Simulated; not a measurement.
# Charge state −1 of Cs_B in BP (F-43m)

Wanted: the geometry of Cs_B at charge −1 in BP (F-43m), and the states that it brings. We take a cell of 54 host atoms with 1 B taken out and 1 Cs put in.

Program: an electronic-structure code. Level of theory: plane-wave PAW DFT, r2SCAN; relaxation and single points of a defect supercell at fixed charge in a uniform background. Results are calculated unless marked as measured.

## Step 1: Set-up

The cell holds 54 atoms: 26 B, 27 P and 1 Cs. Cell: a = 9.623 Å, b = 9.623 Å, c = 9.623 Å, α = 60.0°, β = 60.0°, γ = 60.0°. It derives from BP (space group F-43m). Nearest the centre at fractional (0.667, 0.333, 0.667): Cs47 at 0.00 Å, P22 at 1.96 Å, P40 at 1.96 Å, P24 at 1.96 Å, P28 at 1.96 Å, B41 at 3.21 Å, B35 at 3.21 Å, B29 at 3.21 Å. The cell carries charge −1.

The host's dielectric constants go in as inputs: 9.31 for the electrons alone, 9.42 with the ions, computed on the host (DFPT, PBEsol, on the r2SCAN cell), and a cell off the functional's own equilibrium shifts the ionic part.

The cell's shortest repeat is 9.6 Å.

The run is spin-polarised, with the moment locked to 1 μB.

## Step 2: Geometry, r2SCAN

Each atom starts 0.05 Å or so off its site in a random direction: a symmetric start keeps its symmetry, and would miss off-centre moves and Jahn–Teller distortions. Forces are taken on a 2×2×2 shifted mesh. The cell holds 1 electron more than the neutral one, with a uniform background that keeps it neutral on the whole. The electron count is odd, so at least one spin is unpaired; this run locks the moment at 1 μB.

Input file qm1_M1.relax/input.yaml:

```yaml
crystal:
  lattice:
    - [0.0, 6.80455623, 6.80455623]
    - [6.80455623, 0.0, 6.80455623]
    - [6.80455623, 6.80455623, 0.0]
  atoms:
    - { symbol: B, position: [0.0, 0.0, 0.0] }
    - { symbol: P, position: [0.25, 0.25, 0.25] }
    - { symbol: B, position: [0.0, 0.0, 0.33333333] }
    - { symbol: P, position: [0.25, 0.25, 0.58333333] }
    - { symbol: B, position: [0.0, 0.0, 0.66666667] }
    - { symbol: P, position: [0.25, 0.25, 0.91666667] }
    - { symbol: B, position: [0.0, 0.33333333, 0.0] }
    - { symbol: P, position: [0.25, 0.58333333, 0.25] }
    - { symbol: B, position: [0.0, 0.33333333, 0.33333333] }
    - { symbol: P, position: [0.25, 0.58333333, 0.58333333] }
    - { symbol: B, position: [0.0, 0.33333333, 0.66666667] }
    - { symbol: P, position: [0.25, 0.58333333, 0.91666667] }
    - { symbol: B, position: [0.0, 0.66666667, 0.0] }
    - { symbol: P, position: [0.25, 0.91666667, 0.25] }
    - { symbol: B, position: [0.0, 0.66666667, 0.33333333] }
    - { symbol: P, position: [0.25, 0.91666667, 0.58333333] }
    - { symbol: B, position: [0.0, 0.66666667, 0.66666667] }
    - { symbol: P, position: [0.25, 0.91666667, 0.91666667] }
    - { symbol: B, position: [0.33333333, 0.0, 0.0] }
    - { symbol: P, position: [0.58333333, 0.25, 0.25] }
    - { symbol: B, position: [0.33333333, 0.0, 0.33333333] }
    - { symbol: P, position: [0.58333333, 0.25, 0.58333333] }
    - { symbol: B, position: [0.33333333, 0.0, 0.66666667] }
    - { symbol: P, position: [0.58333333, 0.25, 0.91666667] }
    - { symbol: B, position: [0.33333333, 0.33333333, 0.0] }
    - { symbol: P, position: [0.58333333, 0.58333333, 0.25] }
    - { symbol: B, position: [0.33333333, 0.33333333, 0.33333333] }
    - { symbol: P, position: [0.58333333, 0.58333333, 0.58333333] }
    - { symbol: B, position: [0.33333333, 0.33333333, 0.66666667] }
    - { symbol: P, position: [0.58333333, 0.58333333, 0.91666667] }
    - { symbol: B, position: [0.33333333, 0.66666667, 0.0] }
    - { symbol: P, position: [0.58333333, 0.91666667, 0.25] }
    - { symbol: B, position: [0.33333333, 0.66666667, 0.33333333] }
    - { symbol: P, position: [0.58333333, 0.91666667, 0.58333333] }
    - { symbol: B, position: [0.33333333, 0.66666667, 0.66666667] }
    - { symbol: P, position: [0.58333333, 0.91666667, 0.91666667] }
    - { symbol: B, position: [0.66666667, 0.0, 0.0] }
    - { symbol: P, position: [0.91666667, 0.25, 0.25] }
    - { symbol: B, position: [0.66666667, 0.0, 0.33333333] }
    - { symbol: P, position: [0.91666667, 0.25, 0.58333333] }
    - { symbol: B, position: [0.66666667, 0.0, 0.66666667] }
    - { symbol: P, position: [0.91666667, 0.25, 0.91666667] }
    - { symbol: B, position: [0.66666667, 0.33333333, 0.0] }
    - { symbol: P, position: [0.91666667, 0.58333333, 0.25] }
    - { symbol: B, position: [0.66666667, 0.33333333, 0.33333333] }
    - { symbol: P, position: [0.91666667, 0.58333333, 0.58333333] }
    - { symbol: Cs, position: [0.66666667, 0.33333333, 0.66666667] }
    - { symbol: P, position: [0.91666667, 0.58333333, 0.91666667] }
    - { symbol: B, position: [0.66666667, 0.66666667, 0.0] }
    - { symbol: P, position: [0.91666667, 0.91666667, 0.25] }
    - { symbol: B, position: [0.66666667, 0.66666667, 0.33333333] }
    - { symbol: P, position: [0.91666667, 0.91666667, 0.58333333] }
    - { symbol: B, position: [0.66666667, 0.66666667, 0.66666667] }
    - { symbol: P, position: [0.91666667, 0.91666667, 0.91666667] }
  host:
    repeats: [3, 3, 3]
    atoms:
      - { symbol: B, position: [0.0, 0.0, 0.0] }
      - { symbol: P, position: [0.75, 0.75, 0.75] }
total_charge: -1
basis:
  ecutwfc: 500
  xc_grid: 2
hamiltonian:
  xc: r2scan
  pseudopotentials: { kind: paw, paw: { folder: soft_1 } }
kpoints:
  mp_grid: { grid: [2, 2, 2], shift: [0.5, 0.5, 0.5] }
magnetization:
  spin_polarized: true
  initial_magnetization: 1
  spin_locking: { lock_magnetization: hard }
scf:
  occupations: { method: fixed }
  max_iter: 80
output:
  forces: true
  charged_corrections:
    epsilon: 9.31
    static_epsilon: 9.42
    defect_position: [0.666667, 0.333333, 0.666667]
relax:
  f_tol: 0.02
  max_steps: 80
  random_displacement: { amplitude: 0.05, seed: 9074 }
checkpoint:
  write: "../qm1_M1.relax.run"
  compress: false
  write_wavefunctions: true
  write_every: 100000
```

Launch:

```
$ dft run input.yaml --threads 4 --pin off --max-ram 7536MiB --backend cpu --events-out ev --progress --plain --runs-dir out
```

Numbers of over 12 decimals in the logs are rounded to 6 here.

Output:

```text
[... repeated set-up lines and file paths are left out, and long positions are rounded to six places ...]
Warning: This run holds its total moment fixed (magnetization.spin_locking.lock_magnetization: hard) and mixes its density by anderson or broyden (scf.mixing.algorithm, typed or taken by auto). [...]
Engine: dft, aarch64-unknown-linux-gnu
Pseudopotentials: kind: paw
Pseudopotential: B, paw, valence charge 3, recommended cutoff 500 eV (meta_gga), soft_1/B.paw
Pseudopotential: P, paw, valence charge 5, recommended cutoff 500 eV (meta_gga), soft_1/P.paw
Pseudopotential: Cs, paw, valence charge 9, recommended cutoff 500 eV (meta_gga), soft_1/Cs.paw
Functional definition: r2SCAN
  parameter k0 = 0.174
  parameter k1 = 0.065
  parameter a1 = 4.9479
  exchange = r2scan_x(k0 = k0, k1 = k1, a1 = a1)
  correlation = r2scan_c
Crystal: 54 atoms, lattice volume = 630.129 Å³
Basis set: ecut = 500 eV, 16049 PW (Γ), exchange–correlation on 144×144×144 points (8 copies of the dense FFT grid, shifted against one another)
Bands: 166, of which v1, the nominal top of the filled ones, is band 112 counted from 1 (111 counted from 0)
Symmetry: 1 space group operations
k-points: 4 of 8 (time reversal used)
Non-local potential: B, projectors of the file, l = 0: 2, l = 1: 2, l = 2: 1
Non-local potential: P, projectors of the file, l = 0: 2, l = 1: 2, l = 2: 1
Non-local potential: Cs, projectors of the file, l = 0: 3, l = 1: 2, l = 2: 2, l = 3: 2
PAW form: soft (Blöchl's): semilocal exchange-correlation on the pseudo side does not see the compensation charge
PAW frozen core: B, regenerated for the run's functional (the file was generated under x = pbe(κ = 0.804, μ = 0.219515), c = pbe(β = 0.066725))
PAW frozen core: P, regenerated for the run's functional (the file was generated under x = pbe(κ = 0.804, μ = 0.219515), c = pbe(β = 0.066725))
PAW frozen core: Cs, regenerated for the run's functional (the file was generated under x = pbe(κ = 0.804, μ = 0.219515), c = pbe(β = 0.066725))
PAW one-centre angular grid: B, 302 points (default); XC on 223 of its mesh's 2233 points in the sphere
PAW one-centre angular grid: P, 302 points (default); XC on 160 Gauss nodes
PAW one-centre angular grid: Cs, 302 points (default); XC on 160 Gauss nodes
Initial density: superposition of atomic densities (chi_scale 0.1, normalization cell, long waves kept (reshape's long-wave potential 0.05 eV rms))
Starting moments: Σ|m| = 1 μB on 54 of 54 sites
Initial wavefunctions: pseudopotential atomic-orbital guess
Functional: x = r2scan, c = r2scan; τ floored in thin density (d = 2e-4 eV/Å³)
SCF iter   1: F=—  HF=-30247.328541 eV  |F-HF|=—  |Δ(HF+E_count)|=         —  Δρ=4.35e-2 (↑4.35e-2 ↓4.27e-2)  dr2=7.02e1  dr2_τ=1.52e0  dr2_m=1.61e-2  M=1.000 μB ∫|m|=1.004 μB  β_m=1.20  ethr=3.10e-3  ⟨swp⟩=6.2  Hψ=5685  notcnv=0  defer=416
preconditioner: auto → Resta (q_TF=auto, 2.295 Å⁻¹)  ε∞=4.6  [insulator: Δε(μ)=0.069 eV  Ē_g=11.662 eV  n_scr=136 (ndim 8)  ℏωp=22.0 eV  f_vac=0.000  ε∞_Penn≈4.6]
spin=Collinear: Resta preconditioning applied to the charge; magnetization (m = ρ↑ − ρ↓) channel mixes plain (no charge-response kernel on spin).
SCF iter   2: F=—  HF=-30238.082934 eV  |F-HF|=—  |Δ(HF+E_count)|=    9.25e0  Δρ=2.97e-2 (↑2.97e-2 ↓2.97e-2)  dr2=2.71e1  dr2_τ=5.25e-2  dr2_m=3.20e-3  M=1.000 μB ∫|m|=1.065 μB  β_m=1.20  ethr=3.10e-3  ⟨swp⟩=4.4  Hψ=2480  notcnv=0  defer=420  κ⁻¹=1.0e0(r=1)
SCF iter   3: F=—  HF=-30234.121712 eV  |F-HF|=—  |Δ(HF+E_count)|=    3.96e0  Δρ=1.21e-2 (↑1.21e-2 ↓1.20e-2)  dr2=3.54e0  dr2_τ=1.20e-2  dr2_m=2.05e-3  M=1.000 μB ∫|m|=1.186 μB  β_m=1.20  ethr=3.10e-3  ⟨swp⟩=3.5  Hψ=2289  notcnv=0  defer=412  κ⁻¹=4.2e-2(r=2)
SCF iter   4: F=—  HF=-30233.886946 eV  |F-HF|=—  |Δ(HF+E_count)|=   2.35e-1  Δρ=6.47e-3 (↑6.45e-3 ↓6.47e-3)  dr2=1.04e0  dr2_τ=3.94e-3  dr2_m=1.94e-4  M=1.000 μB ∫|m|=1.138 μB  β_m=1.20  ethr=1.59e-3  ⟨swp⟩=2.0  Hψ=1410  notcnv=0  defer=418  κ⁻¹=1.7e-2(r=3)
SCF iter   5: F=—  HF=-30233.838650 eV  |F-HF|=—  |Δ(HF+E_count)|=   4.83e-2  Δρ=2.03e-3 (↑2.02e-3 ↓2.03e-3)  dr2=1.17e-1  dr2_τ=3.11e-4  dr2_m=1.01e-4  M=1.000 μB ∫|m|=1.112 μB  β_m=1.20  ethr=4.67e-4  ⟨swp⟩=4.0  Hψ=1872  notcnv=0  defer=420  κ⁻¹=8.0e-4(r=4)
SCF iter   6: F=—  HF=-30233.842787 eV  |F-HF|=—  |Δ(HF+E_count)|=   4.14e-3  Δρ=7.09e-4 (↑7.04e-4 ↓7.09e-4)  dr2=1.06e-2  dr2_τ=8.27e-5  dr2_m=6.39e-5  M=1.000 μB ∫|m|=1.123 μB  β_m=1.20  ethr=5.26e-5  ⟨swp⟩=4.0  Hψ=2179  notcnv=0  defer=420  κ⁻¹=1.1e-4(r=5)
SCF iter   7: F=—  HF=-30233.845792 eV  |F-HF|=—  |Δ(HF+E_count)|=   3.01e-3  Δρ=4.19e-4 (↑4.19e-4 ↓4.19e-4)  dr2=2.26e-3  dr2_τ=6.88e-5  dr2_m=5.24e-6  M=1.000 μB ∫|m|=1.120 μB  β_m=1.20  ethr=4.77e-6  ⟨swp⟩=3.2  Hψ=1876  notcnv=0  defer=420  κ⁻¹=1.9e-5(r=6)
SCF iter   8: F=—  HF=-30233.846619 eV  |F-HF|=—  |Δ(HF+E_count)|=   8.27e-4  Δρ=1.40e-4 (↑1.40e-4 ↓1.38e-4)  dr2=2.35e-4  dr2_τ=5.30e-6  dr2_m=5.52e-6  M=1.000 μB ∫|m|=1.118 μB  β_m=1.20  ethr=1.01e-6  ⟨swp⟩=2.8  Hψ=2225  notcnv=0  defer=420  κ⁻¹=5.1e-6(r=7)
SCF iter   9: F=—  HF=-30233.846792 eV  |F-HF|=—  |Δ(HF+E_count)|=   1.73e-4  Δρ=4.57e-5 (↑4.57e-5 ↓4.56e-5)  dr2=4.07e-5  dr2_τ=2.43e-7  dr2_m=8.06e-7  M=1.000 μB ∫|m|=1.118 μB  β_m=1.20  ethr=1.06e-7  ⟨swp⟩=2.5  Hψ=2020  notcnv=0  defer=420  κ⁻¹=9.1e-7(r=8)
SCF iter  10: F=—  HF=-30233.846804 eV  |F-HF|=—  |Δ(HF+E_count)|=   1.17e-5  Δρ=1.76e-5 (↑1.76e-5 ↓1.73e-5)  dr2=4.69e-6  dr2_τ=7.57e-8  dr2_m=1.75e-7  M=1.000 μB ∫|m|=1.118 μB  β_m=1.20  ethr=4.48e-9  ⟨swp⟩=5.4  Hψ=4255  notcnv=0  κ⁻¹=2.7e-7(r=8)
SCF iter  11: F=-30233.846804 eV  HF=-30233.846804 eV  |F-HF|=5.71e-7  |Δ(HF+E_count)|=   6.75e-7  Δρ=8.32e-6 (↑7.79e-6 ↓8.32e-6)  dr2=1.09e-6  dr2_τ=3.85e-8  dr2_m=2.08e-8  M=1.000 μB ∫|m|=1.118 μB  ethr=2.10e-9  ⟨swp⟩=4.0  Hψ=3171  notcnv=0
SCF 1 converged in 11 iterations: F = -30233.846804 eV  dr2 = 1.09e-6
  greatest PAW one-centre occupation: 0.911 electrons in one spin orbital (limit 2), on the Cs atom at site 46 (counted from 0), in its partial waves of l = 0
relax step   1: F+E_penalty+E_count = -30233.84680390 eV  Δ(F+E_penalty+E_count) = +0.000e0 eV  max|allowed force component| = 1.311e1 eV/Å  Δτ_max = 0.0000 Å  (11 SCF iters, dr2 threshold 1.00e-5 eV, accepted)
[... the SCF cycles and remarks between the steps are left out from here to the last step ...]
relax step   2: F+E_penalty+E_count = -30245.16454657 eV  Δ(F+E_penalty+E_count) = -1.132e1 eV  max|allowed force component| = 7.474e0 eV/Å  Δτ_max = 0.1950 Å  (8 SCF iters, dr2 threshold 1.00e-4 eV, accepted)
[...]
relax step   8: F+E_penalty+E_count = -30256.92277478 eV  Δ(F+E_penalty+E_count) = +3.813e-1 eV  max|allowed force component| = 9.868e-1 eV/Å  Δτ_max = 0.2000 Å  (9 SCF iters, dr2 threshold 1.24e-5 eV, rejected (line search))
relax step   9: F+E_penalty+E_count = -30257.33583040 eV  Δ(F+E_penalty+E_count) = -3.174e-2 eV  max|allowed force component| = 1.942e-1 eV/Å  Δτ_max = 0.0521 Å  (13 SCF iters, accepted)
relax step  10: F+E_penalty+E_count = -30257.34433317 eV  Δ(F+E_penalty+E_count) = -8.503e-3 eV  max|allowed force component| = 9.477e-2 eV/Å  Δτ_max = 0.0181 Å  (8 SCF iters, dr2 threshold 7.98e-6 eV, accepted)
relax step  11: F+E_penalty+E_count = -30257.34637669 eV  Δ(F+E_penalty+E_count) = -2.044e-3 eV  max|allowed force component| = 5.677e-2 eV/Å  Δτ_max = 0.0181 Å  (8 SCF iters, dr2 threshold 1.90e-6 eV, accepted)
relax step  12: F+E_penalty+E_count = -30257.34689490 eV  Δ(F+E_penalty+E_count) = -5.182e-4 eV  max|allowed force component| = 4.507e-3 eV/Å  Δτ_max = 0.0102 Å  (6 SCF iters, dr2 threshold 7.67e-7 eV, accepted)
iter 1 solved again at ethr=4.56e-11 eV; its pass at ethr=3.10e-3 eV (dr2=1.02e-7 eV) is discarded
SCF iter   1: F=—  HF=-30257.346895 eV  |F-HF|=—  |Δ(HF+E_count)|=         —  Δρ=2.04e-6 (↑2.04e-6 ↓2.03e-6)  dr2=1.02e-7  dr2_τ=4.65e-10  dr2_m=3.93e-10  M=1.000 μB ∫|m|=1.126 μB  β_m=1.20  ethr=4.56e-11  ⟨swp⟩=1.0  Hψ=3128  notcnv=0  defer=415
SCF iter   2: F=-30257.346895 eV  HF=-30257.346895 eV  |F-HF|=1.07e-8  |Δ(HF+E_count)|=   9.98e-9  Δρ=1.54e-6 (↑1.54e-6 ↓1.54e-6)  dr2=5.79e-8  dr2_τ=2.38e-10  dr2_m=3.37e-11  M=1.000 μB ∫|m|=1.126 μB  ethr=4.48e-11  ⟨swp⟩=2.8  Hψ=2979  notcnv=0
SCF 13 converged in 2 iterations: F = -30257.346895 eV  dr2 = 5.79e-8
relax step  13: F+E_penalty+E_count = -30257.34689490 eV  Δ(F+E_penalty+E_count) = -9.390e-9 eV  max|allowed force component| = 4.509e-3 eV/Å  Δτ_max = 0.0000 Å  (2 SCF iters, accepted)
NSCF: frozen V_eff on 4 k-points
the band table was solved once a step of the walk had ended and its energy, with any forces and stress, was formed, with the checks that follow a solve (7961 applications of the Hamiltonian). They found nothing against the state; [...]
iter 1 solved again at ethr=2.59e-11 eV; its pass at ethr=3.10e-3 eV (dr2=5.78e-8 eV) is discarded
SCF iter   1: F=—  HF=-30257.346895 eV  |F-HF|=—  |Δ(HF+E_count)|=         —  Δρ=1.54e-6 (↑1.54e-6 ↓1.54e-6)  dr2=5.77e-8  dr2_τ=2.38e-10  dr2_m=3.60e-11  M=1.000 μB ∫|m|=1.126 μB  β_m=1.20  ethr=2.59e-11  ⟨swp⟩=1.0  Hψ=3688  notcnv=0
SCF iter   2: F=-30257.346895 eV  HF=-30257.346895 eV  |F-HF|=8.34e-9  |Δ(HF+E_count)|=   6.41e-9  Δρ=1.19e-6 (↑1.19e-6 ↓1.19e-6)  dr2=3.42e-8  dr2_τ=1.39e-10  dr2_m=4.51e-12  M=1.000 μB ∫|m|=1.126 μB  ethr=2.59e-11  ⟨swp⟩=3.0  Hψ=2282  notcnv=0
SCF 14 converged in 2 iterations: F = -30257.346895 eV  dr2 = 3.42e-8
NSCF: frozen V_eff on 4 k-points
the band table was solved once a step of the walk had ended and its energy, with any forces and stress, was formed, with the checks that follow a solve (4900 applications of the Hamiltonian). They found nothing against the state; [...]
SCF converged after 2 iterations
Stability not checked: this state was not tested for a lower state beside it, because the mixer in use, unlike msr1, does not test its closes by its own steps (another_mixer; see scf.mixing.algorithm and scf.lower_state_search)
Magnetization: 1.0000 μB (112.0000 up, 111.0000 down)
Absolute magnetization: 1.1283 μB (∫|ρ↑−ρ↓|, with the PAW one-centre terms)
Spin contamination: 0.0075 ħ² per cell (⟨S²⟩ above its minimum at these occupations)
Per-site moments (μB) at R_I (Å): [(0.000968617, 0.809734), (0.00750164, 0.800530), (0.0010727, 0.809829), [... 51 left out ...]
Free energy (F): -30257.346895 eV
Harris-Foulkes:  -30257.346895 eV  (|F-HF|=8.34e-9)
Internal energy: -30257.346895 eV  (E = F + TS)
E sigma→0 (E₀):  -30257.346895 eV
Fermi energy:    10.830646 (↑ 10.638075, ↓ 10.830646) eV
--- Per-component energies (eV) ---
  E_band       = 608.178793
  E_kinetic    = 3421.032119
  E_local      = -1660.093853  (includes V_loc(G=0)·N_el)
  E_nonlocal   = 1070.657291
  E_hartree    = 504.274346
  E_xc         = -2904.855500
  E_vxc        = -3092.297809  (∫ρ·V_xc dr)
  E_paw        = -22440.882868  (= ΣΔE_a)
  E_vpaw       = -280.371886  (= ΣTr[D̂ρ^β])
  E_aug_tail   = 0.000001  (compensation charges beyond the density's cutoff)
  E_vtau       = 140.704479  (kinetic-family band-sum trace: ∫τ·v_τ [+ j·A + Jᵃ·Aᵃ] dr)
  E_ewald      = -8244.596073
  E_core_change = -2.882358  (= ΣΔE_core)
  E_smearing   = -0.000000  (= −TS)
  E_closure    = 0.000000  (closes the sum)
  E_deformation_potential = -17.020575  (in the stress; not in F)
  Σ components = -30257.346895   (vs F -30257.346895, Δ=0.00e0)
--- Forces (eV/Å), atoms counted from 1 ---
  atom   1  B      0.00067003     0.00027896     0.00053631
  atom   2  P     -0.00102738     0.00071457    -0.00157333
  [... 19 atoms left out ...]
  atom  22  P     -0.00079496    -0.00040507    -0.00212286
  [... 1 atom left out ...]
  atom  24  P      0.00030029    -0.00002242     0.00439947
  atom  25  B      0.00032459     0.00214356    -0.00101365
  [... 2 atoms left out ...]
  atom  28  P      0.00195946     0.00416749     0.00306295
  atom  29  B     -0.00119123    -0.00370418    -0.00327307
  [... 5 atoms left out ...]
  atom  35  B     -0.00073610    -0.00017008     0.00444057
  [... 4 atoms left out ...]
  atom  40  P      0.00453955     0.00012862     0.00065706
  atom  41  B     -0.00306086    -0.00135990    -0.00290625
  [... 3 atoms left out ...]
  atom  45  B     -0.00370296    -0.00429557    -0.00130401
  [... 1 atom left out ...]
  atom  47  Cs     0.00284340     0.00200105     0.00269416
  [... 7 atoms left out ...]
  max |Σ_I F_I| component: 1.80e-3 eV/Å
--- Charged-cell corrections in eV (Makov–Payne, q = -1.000 e, ε = 9.420) ---
  F (periodic)     = -30257.346895  (uncorrected; the corrections below are reported, never added to it)
  E_corr1          = +0.257494  (monopole, q²α_M/2εL)
  F Makov-Payne    = -30257.089401  (F + E_corr1; no measured alignment; for a localised charge, not one spread in a band: unchecked)
  no potential alignment in this run, which stands beside a crystal: run the host's input off dft write-host-input, and read the two finished runs by dft place-levels (neither reads a slab, a wire or a sheet, whose cell leaves a vacuum)
--- Band table (eV; the first three rows and the last of 8) ---
  k-point 0 ↑: bands = ["-12.2275", "-6.6866", "-5.7340", "-5.2487", [... 158 left out ...] "16.7366", "16.8743", "16.8821", "16.9011"]
  k-point 1 ↑: bands = ["-12.2273", "-6.4465", "-6.0041", "-5.6486", [... 158 left out ...] "16.0637", "16.1585", "16.2347", "16.2488"]
  [... further k-points left out ...]
--- Relaxed structure (13 steps of the walk, 12 accepted, 0 SCFs on fresh bases) ---
  F+E_penalty+E_count = -30257.34689490 eV   max|allowed force component| = 4.509e-3 eV/Å
  atoms:
    - { symbol: B, position: [0.000923, 0.000216, -0.000664] }
    - { symbol: P, position: [0.249331, 0.252795, 0.247810] }
    [... 19 atoms left out ...]
    - { symbol: P, position: [0.548115, 0.214340, 0.546507] }
    [... 1 atom left out ...]
    - { symbol: P, position: [0.550867, 0.216312, 1.015551] }
    - { symbol: B, position: [0.328267, 0.335972, 0.000789] }
    [... 2 atoms left out ...]
    - { symbol: P, position: [0.552016, 0.679190, 0.550332] }
    - { symbol: B, position: [0.328080, 0.335989, 0.668000] }
    [... 5 atoms left out ...]
    - { symbol: B, position: [0.328588, 0.668962, 0.667730] }
    [... 4 atoms left out ...]
    - { symbol: P, position: [1.017409, 0.216272, 0.549135] }
    - { symbol: B, position: [0.669779, -0.006005, 0.668188] }
    [... 3 atoms left out ...]
    - { symbol: B, position: [0.669611, 0.336007, 0.326449] }
    [... 1 atom left out ...]
    - { symbol: Cs, position: [0.666814, 0.329878, 0.665047] }
    [... 7 atoms left out ...]
```

Elapsed: 12 min, on 4 threads of Arm Neoverse V2, shared host; peak memory 3.7 GiB.

Relaxation path:

| step | energy less that of the first step (eV) | largest force component (eV/Å) |
| --- | --- | --- |
| 1 | 0.0000 | 13.1073 |
| 2 | -11.3177 | 7.4739 |
| 3 | -17.8945 | 4.1306 |
| 4 | -21.3768 | 2.4705 |
| 5 | -22.9015 | 1.2078 |
| 6 | -23.4544 | 0.3179 |
| 7 | -23.4573 | 0.4224 |
| 8 | -23.0760 | 0.9868 |
| 9 | -23.4890 | 0.1942 |
| 10 | -23.4975 | 0.0948 |
| 11 | -23.4996 | 0.0568 |
| 12 | -23.5001 | 0.0045 |
| 13 | -23.5001 | 0.0045 |

Relaxation step 8 was tried and not accepted.

The atoms that moved most (Å, from the sites as typed, ahead of the random displacement, the mean shift of all atoms taken out):

| atom | dx | dy | dz | length |
| --- | --- | --- | --- | --- |
| P22 | -0.489 | -0.488 | -0.489 | 0.846 |
| P40 | -0.458 | 0.455 | 0.450 | 0.786 |
| P24 | 0.448 | 0.454 | -0.456 | 0.784 |
| P28 | 0.432 | -0.436 | 0.433 | 0.751 |
| B5 | -0.026 | 0.029 | -0.031 | 0.050 |
| B37 | -0.031 | 0.029 | -0.026 | 0.050 |
| B41 | -0.026 | 0.034 | -0.026 | 0.050 |
| B45 | -0.024 | -0.025 | 0.032 | 0.047 |

The largest force component ends at 0.0045 eV/Å, within the tolerance of 0.02 eV/Å. The energy fell by 23.50 eV, counted from the randomly displaced start.

Neighbours of Cs47 at the end:

| atom | distance (Å) |
| --- | --- |
| P28 | 2.745 |
| P24 | 2.754 |
| P40 | 2.755 |
| P22 | 2.772 |
| B41 | 3.203 |
| B45 | 3.216 |
| B29 | 3.217 |
| B5 | 3.232 |
| B37 | 3.232 |
| B9 | 3.243 |
| B25 | 3.245 |
| B51 | 3.258 |
| B35 | 3.259 |
| B11 | 3.269 |
| B43 | 3.270 |
| B53 | 3.287 |

(Continued in part 2 of 2.)

[Logs are printed without paths, hosts, clocks, repeated set-up lines and the standing remarks that a program may print on its own settings, such as how far it seeks lower states.]

[Hosts, paths, dates, database ids (printed as entryN), source tags and the programs' standing remarks are cut or masked in the printed files.]

[A defect's name tells the site on which it was built; relaxed atoms can leave that site.]

[For some hosts the program warned that the k-mesh of the response run may be too coarse for force constants and the static dielectric constant; such warnings are not shown here.]
